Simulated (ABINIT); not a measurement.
# SrTaNO2 (Pmm2): changed settings of a GW run in ABINIT, part 3 of 3

What do changed inputs do to GW on SrTaNO2 (Pmm2)?

ABINIT 10.8.3; PBEsol and many-body steps on it, plane waves. Known limits of the many-body steps: not at the basis limit; no spin-orbit coupling; coarse k mesh.

So far. Step 3 (Base): The gap on the mesh goes from 0.78 eV to 1.77 eV, a correction of +0.99 eV. Step 6 (No symmetry in the self-energy): Against G0W0 in ABINIT (2×2×2 mesh, 42 bands, screening to 87.1 eV, Godby-Needs plasmon pole), the gap moves by +0.000 eV.

## Step 10: More bands than the file holds

Level of this step: G0W0 on PBEsol, plane waves, norm-conserving pseudopotentials (ABINIT).

run.abi

```
acell 3*1.0 Angstrom
rprim 
  4.055456000000 0.000000000000 0.000000000000
  0.000000000000 4.097852000000 0.000000000000
  0.000000000000 0.000000000000 4.075672000000
ntypat 4
znucl 38 73 7 8
natom 5
typat 1 2 3 4 4
xred 
  0.000000000000 0.000000000000 0.004458000000
  0.500000000000 0.500000000000 0.511321000000
  0.500000000000 0.000000000000 0.481143000000
  0.000000000000 0.500000000000 0.504843000000
  0.500000000000 0.500000000000 0.998236000000
pp_dirpath "pseudos"
pseudos "Sr.upf, Ta.upf, N.upf, O.upf"
ecut 36
ngkpt 2 2 2
nshiftk 1
shiftk 0 0 0
kptopt 1
chksymbreak 0
istwfk *1
occopt 1
irdwfk 1
optdriver 4
nband 126
gwcalctyp 0
ecutsigx 36
symsigma 1
nkptgw 2
kptgw 
  0.0000000000 0.0000000000 0.5000000000
  0.0000000000 0.0000000000 0.0000000000
bdgw 
  19 22
  19 22
ecuteps 3.2
irdscr 1
ppmodel 1
indata_prefix "in"
outdata_prefix "out"
tmpdata_prefix "tmp"
```

Command:

```sh
$ OMP_NUM_THREADS=1 mpirun -n 4 abinit run.abi > log
```

Output:

```text
.Version 10.8.3 of ABINIT. v10.8.2 released Aug 2026.

 Symmetries : space group Pm m 2 (# 25); Bravais oP (primitive ortho.)
================================================================================
 Values of the parameters that define the memory need of the present run
     intxc =       0    ionmov =       0      iscf =       7    lmnmax =       8
     lnmax =       8     mgfft =      45  mpssoang =       4    mqgrid =    3001
     natom =       5  nloc_mem =       1    nspden =       1   nspinor =       1
    nsppol =       1      nsym =       4    n1xccc =    2501    ntypat =       4
    occopt =       1   xclevel =       2
-    mband =         126        mffmem =           1         mkmem =           2
       mpw =        4732          nfft =       91125          nkpt =           8
================================================================================
  Rough estimation (10% accuracy) of disk space for files :
================================================================================

--------------------------------------------------------------------------------
------------- Echo of variables that govern the present computation ------------
--------------------------------------------------------------------------------
 -outvars: echo values of preprocessed input variables --------
            acell      1.8897261259E+00  1.8897261259E+00  1.8897261259E+00 Bohr

             bdgw          19      22      19      22
      chksymbreak           0
             ecut      3.60000000E+01 Hartree
          ecuteps      3.20000000E+00 Hartree
         ecutsigx      3.60000000E+01 Hartree
          ecutwfn      3.60000000E+01 Hartree
-          fftalg         312
           irdscr           1
           irdwfk           1

[...]
--- Pseudopotential description ------------------------------------------------
- Sr Generated using ONCVPSP code by D. R. Hamann
- 38.00000  10.00000  180301                  znucl, zion, pspdat
12 -116133 2 -1 1834                          pspcod,pspxc,lmax,lloc,mmax
     nproj     2     2     2     0
  pspatm : epsatm=   12.46451298
         --- l  ekb(1:nproj) -->
[...]
pspatm: atomic psp has been read  and splines computed

- Ta Generated using ONCVPSP code by D. R. Hamann
- 73.00000  13.00000  180301                  znucl, zion, pspdat
12 -116133 3 -1 1432                          pspcod,pspxc,lmax,lloc,mmax
     nproj     2     2     2     2
  pspatm : epsatm=   21.70780620
         --- l  ekb(1:nproj) -->
[...]
pspatm: atomic psp has been read  and splines computed

- N Generated using ONCVPSP code by D. R. Hamann
-  7.00000   5.00000  180301                  znucl, zion, pspdat
12 -116133 1 -1 1058                          pspcod,pspxc,lmax,lloc,mmax
     nproj     2     2     0     0
  pspatm : epsatm=    5.26508482
         --- l  ekb(1:nproj) -->
[...]
pspatm: atomic psp has been read  and splines computed

- O Generated using ONCVPSP code by D. R. Hamann
-  8.00000   6.00000  180301                  znucl, zion, pspdat
12 -116133 2 -1 936                           pspcod,pspxc,lmax,lloc,mmax
     nproj     2     2     1     0
  pspatm : epsatm=    6.22910120
         --- l  ekb(1:nproj) -->
             0    6.050032    0.820363
             1   -4.739617   -1.153841
             2   -1.335834
 pspatm: atomic psp has been read  and splines computed

   2.07582426E+03                                ecore*ucvol(ha*bohr**3)
--------------------------------------------------------------------------------

--- !ERROR
message: |
    Number of bands stored WFK file is less than required.
    WFK mband: 46, self-energy nband: 126

--- !ERROR
message: |
    Number of bands stored WFK file is less than required.
    WFK mband: 46, self-energy nband: 126

--- from the log ---
Number of bands stored WFK file is less than required.
    WFK mband: 46, self-energy nband: 126
```

Wall time 3.5 s (4 MPI ranks of Arm Neoverse V1, shared host); peak memory 0.19 GiB.

The run stopped with an error after 3.5 s.

The program's words: Number of bands stored WFK file is less than required. WFK mband: 46, self-energy nband: 126

The fault put into this input: more bands than the file holds.

## Step 11: The runs together

Times are wall times on 4 MPI ranks of Arm Neoverse V1, shared host, good to a factor of about two. A run's time includes the screening step that it read.

| run | mesh | bands | screening cutoff (eV) | DFT gap (eV) | gap on the mesh (eV) | direct (eV) | ε∞ used | time |
| --- | --- | --- | --- | --- | --- | --- | --- | --- |
| base | 2×2×2 | 42 | 87.1 | 0.776 | 1.769 | 1.881 | 22.47 | 15 s |
| exchange cutoff | 2×2×2 | 42 | 87.1 | 0.776 | 1.770 | 1.882 | 22.47 | 16 s |
| smaller part of the screening matrix | 2×2×2 | 42 | 43.5 | 0.776 | 2.022 | 2.050 | 22.47 | 14 s |
| no symmetry in the self-energy | 2×2×2 | 42 | 87.1 | 0.776 | 1.769 | 1.881 | 22.47 | 15 s |
| fewer bands in the self-energy | 2×2×2 | 26 | 87.1 | 0.776 | 1.571 | 1.737 | 22.47 | 15 s |
| scissors in G | 2×2×2 | 42 | 87.1 | 0.776 | 1.901 | 2.009 | 22.47 | 15 s |

## Step 12: What came out

```json
{
  "base": "1.769 eV",
  "exchange cutoff": "1.770 eV",
  "smaller part of the screening matrix": "2.022 eV",
  "no symmetry in the self-energy": "1.769 eV",
  "fewer bands in the self-energy": "1.571 eV",
  "scissors in G": "1.901 eV",
  "known limits": "not at the basis limit; no spin-orbit coupling; coarse k mesh"
}
```

**Reading.** Exchange cutoff: +0.001 eV against base (keys changed: ecutsigx). Smaller part of the screening matrix: +0.253 eV against base (keys changed: ecuteps). No symmetry in the self-energy: no change against base (keys changed: symsigma). Fewer bands in the self-energy: −0.198 eV against base (keys changed: nband). Scissors in G: +0.132 eV against base (keys changed: mbpt_sciss). Bands and cutoff are finite, so the gap is not at the basis limit. The miss can reach some tenths of an eV and take either sign; the mesh is an error of its own. In the G0W0 runs levels were corrected at 2 k points alone, so a gap called «on the mesh» is the least over those, and an edge elsewhere would be missed. The 2×2×2 mesh is coarse for this cell, which bears on the long-range parts of exchange and screening. The many-body steps are scalar-relativistic: spin-orbit coupling is not in them.

[Paths, hosts, dates, memory and timing lines, banners, echoed tables and standing remarks are left out of the program output.]

[Logs are printed without paths, hosts, clocks, repeated set-up lines and the standing remarks that a program may print on its own settings, such as how far it seeks lower states.]

[Runs of the session that timed out or met a known fault of the program may be left out.]

[Hosts, paths, dates, database ids (printed as entryN), source tags and the programs' standing remarks are cut or masked in the printed files.]

[G0W0 gaps are taken among the corrected bands and points alone; a level outside them can change the order at an edge.]

[Where the unnamed code stands beside ABINIT at settings called matched, ABINIT's density can come from a denser mesh and the files from another edition; pairs whose starting gaps differed by over 0.03 eV were left out, so agreement reads better than it is.]
